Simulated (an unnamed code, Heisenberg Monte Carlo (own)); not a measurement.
**MnO in P6_3mc, not its usual structure: the spin model worked by hand**

Task: from a short table of exchange couplings for MnO in P6_3mc, not its usual structure, derive the molecular field and what follows from it.

Program: the unnamed code. Level of theory: PBEsol with U = 4 eV on Mn d; plane-wave spin-polarised DFT, collinear, default PAW files, exchange couplings from one run's states. Results are calculated unless marked as measured.

In doubt: warnings of the run leave room for a lower electronic state (unnamed code), so energies may not be the lowest and differences between runs may mislead; couplings from runs with rigid moments are approximate, which bears on exchange couplings and what follows from them.

### 1. The structure

It takes space group P6_3mc (No. 186, hexagonal). The conventional cell has a = 3.372 Å, b = 3.372 Å, c = 5.386 Å, α = 90.00°, β = 90.00°, γ = 120.00°. Nearest to Mn lie 4 O at 1.96 to 2.08 Å. O has 4 Mn at 1.96 to 2.08 Å nearest. Farther neighbours and most contacts between anions are not listed.

As a file:

```cif
data_structure
_symmetry_space_group_name_H-M 'P6_3mc'
_symmetry_Int_Tables_number 186
_cell_length_a 3.3717
_cell_length_b 3.3717
_cell_length_c 5.3855
_cell_angle_alpha 90.000
_cell_angle_beta 90.000
_cell_angle_gamma 120.000
_cell_volume 53.02
loop_
_atom_site_label
_atom_site_type_symbol
_atom_site_symmetry_multiplicity
_atom_site_Wyckoff_symbol
_atom_site_fract_x
_atom_site_fract_y
_atom_site_fract_z
_atom_site_occupancy
Mn1 Mn 2 b 0.33333 0.66667 0.98904 1
O1 O 2 b 0.33333 0.66667 0.62453 1
```

### 2. Given

File input.yaml:

```yaml
crystal:
  lattice:
    - [3.3717, 0.0, 0.0]
    - [-3.3717, 5.8399557078, 0.0]
    - [0.0, 0.0, 5.3855]
  atoms:
    - { symbol: Mn, position: [0.3333333333, 0.3333333334, 0.01096], spin: 3.9 }
    - { symbol: Mn, position: [0.3333333333, 0.8333333333, 0.01096], spin: -3.9 }
    - { symbol: Mn, position: [0.6666666667, 0.1666666666, 0.51096], spin: -3.9 }
    - { symbol: Mn, position: [0.6666666667, 0.6666666666, 0.51096], spin: 3.9 }
    - { symbol: O, position: [0.3333333333, 0.3333333334, 0.37547] }
    - { symbol: O, position: [0.3333333333, 0.8333333333, 0.37547] }
    - { symbol: O, position: [0.6666666667, 0.1666666666, 0.87547] }
    - { symbol: O, position: [0.6666666667, 0.6666666666, 0.87547] }
magnetization:
  spin_polarized: true
kpoints:
  mp_grid: { grid: [8, 4, 4] }
  band_path:
    path:
      - [0.0, 0.0, 0.0]
      - [-0.5, 0.5, 0.0]
      - [-0.5, 1.0, 0.0]
      - [0.0, 0.5, 0.0]
      - [0.0, 0.0, 0.0]
      - [0.0, 0.0, -0.5]
      - [-0.5, 0.5, -0.5]
    npoints: 11
hamiltonian:
  xc: pbesol
  hubbard:
    sites: [{ species: Mn, l: d, u_eff: 4.0, starting_ns: occupation_matrices }]
    projectors: ortho-atomic
scf:
  occupations: { method: fermi_dirac, width: 0.05 }
  lower_state_search: "off"
output:
  write_bands: true
  eigenstates:
    nscf_kmesh: { grid: [8, 4, 4] }
    top_band: c63
    exchange_couplings: { magnetic: [{ species: Mn }] }
checkpoint:
  read: ground.run
```

On the command line:

```console
$ dft run input.yaml --threads 4 --pin off --max-ram 8192MiB --backend cpu --events-out ev --progress --plain --runs-dir out
```

Numbers of over 12 decimals in the logs are rounded to 6 here.

Output:

```text
[...]
k-point 1 ↑: bands = [... 38 lower, 8.2761, 8.4667, 8.5757, 8.6695, 10.5122, 12.9314, 13.4935, 13.6633, ... 14 higher]
  k-point 2 ↑: bands = [... 38 lower, 8.4479, 8.4479, 8.6446, 8.6446, 11.9655, 11.9655, 13.4672, 13.4672, ... 14 higher]
  k-point 38 ↓: bands = [... 38 lower, 7.5281, 7.5281, 8.2499, 8.2499, 13.2088, 13.2088, 13.4657, 13.4657, ... 14 higher]
Occupation matrices written to <dir>
[key lines of the parts left out:]
SCF converged after 13 iterations
Magnetization: 0.0000 μB (42.0000 up, 42.0000 down)
Free energy (F): -17714.495556 eV
Fermi energy:    9.278889 eV
```

The job ended after 5.7 min (4 threads of Arm Neoverse V1, shared host; peak memory 1.6 GiB; 23 min of CPU time).

This run about the antiferromagnetic state, at constrained moments, gave the couplings below. The convention is E = −Σ J_ij e_i·e_j over ordered pairs of unit vectors, so every pair counts twice and J > 0 favours parallel moments. The Mn atoms that carry the moments see the same couplings, so one of them stands for all; s is +1 for neighbours whose moment is parallel in this state and −1 for opposed ones.

| distance (Å) | neighbours z | s | J (meV) |
| --- | --- | --- | --- |
| 3.32 | 2 | +1 | -8.98 |
| 3.32 | 4 | -1 | -9.56 |
| 3.37 | 4 | -1 | -8.53 |
| 3.37 | 2 | +1 | -8.66 |

Shells beyond 3.37 Å are left out: from this cut on the running sum stays, over the next shells, within 2.5 % of the sum out to 8.3 Å, so closeness to the program's value is partly built in; the exercise shows the formula.

### 3. Mean-field temperature

Replace the neighbours of one spin by their thermal mean, ⟨e_j⟩ = s_j m ẑ. Since each pair enters the energy twice, the spin feels E = −h e_z with h = 2 J₀ m and J₀ = Σ z s J. A classical unit vector in this field has m = L(h/k_BT), and the Langevin function starts as L(x) ≈ x/3. A solution with m ≠ 0 first appears where 2 J₀/(3 k_BT) = 1.

| distance (Å) | z × s × J | term (meV) | running J₀ (meV) | 2 J₀/3k_B (K) |
| --- | --- | --- | --- | --- |
| 3.32 | 2 × (+1) × (-8.98) | -18.0 | -18.0 | -139 |
| 3.32 | 4 × (-1) × (-9.56) | 38.2 | 20.3 | 157 |
| 3.37 | 4 × (-1) × (-8.53) | 34.1 | 54.4 | 421 |
| 3.37 | 2 × (+1) × (-8.66) | -17.3 | 37.1 | 287 |

With k_B = 0.08617 meV/K: T = 2 × 37.08 / (3 × 0.08617) = 287 K. The program, summing all shells, gives 286 K.

### 4. Energies of other orders

The energy of a collinear order is −Σ z s J a spin, with the signs s of that order. Summed by program over every pair out to 8.3 Å, against the free energies of self-consistent runs at a smearing of 0.05 eV (meV a magnetic atom, above «antiferro q=(0,1/2,0) +−−+»; q in fractions of the reciprocal vectors of the smallest cell):

| typed order | from the couplings | self-consistent | largest moment (μB) |
| --- | --- | --- | --- |
| antiferro q=(0,1/2,1/2) +−+− | 19.5 | 18.7 | 3.90 |
| antiferro +− | 30.9 | 32.8 | 3.90 |
| antiferro q=(0,1/2,0) +−+− | 40.1 | 38.8 | 3.90 |
| antiferro q=(0,0,1/2) +−+− | 88.4 | 89.9 | 3.92 |
| ferro ++ | 143 | 146 | 3.94 |

### 5. Summary of results

| Quantity | Value |
| --- | --- |
| J₀ from the table | 37.1 meV |
| mean-field temperature by hand | 287 K |
| mean-field temperature of the program | 286 K |

What this shows: The table gives J₀ = 37.1 meV and a mean-field temperature of 287 K, 0.44 % from the program's value. Summed by distance, the neighbours at 3.32 Å support the order most, with 20.3 meV. The negative terms, 2 of 4, work against the order and lower J₀ by 35.3 meV together. The couplings miss the energies of the other orders by up to 6 %; leaving out the last 1 Å of pairs moves the sums by up to 0.122 meV. Fluctuations lower the estimate: 109 K by Monte Carlo (own code), smoothed heat-capacity peak, against 286 K in mean field.

Caveats: In sibling runs with other settings (the kind of rotation, the Hubbard U and the functional; 2 of 6 at rigid moments) the mean-field temperature, where this order stays the lowest by its couplings, runs from 222 to 331 K; it is not, or not firmly, in 3 (U = 0, LDA with U = 4 eV on Mn d and U = 2.4 eV on Mn d). This exercise is set only for crystals whose listed pairs give the program's mean-field value within 4 %, so that agreement is no test of the method. Temperatures are for classical spins of fixed length. The cell is a database entry; whether it is the phase that this substance takes at low temperature was not checked, so the results belong to this structure alone. The program's own search for lower states was off in the run that this rests on.

[Logs and program files are shortened in this print: banners, set-up blocks, solver, clock and traceback lines can be left out without a mark of their own.]

[Logs are printed without paths, hosts, clocks, repeated set-up lines and the standing remarks that a program may print on its own settings, such as how far it seeks lower states.]

[Hosts, paths, dates, database ids (printed as entryN), source tags and the programs' standing remarks are cut or masked in the printed files.]

[Where a cell is said to come from a database of computed structures, the database is the Materials Project.]
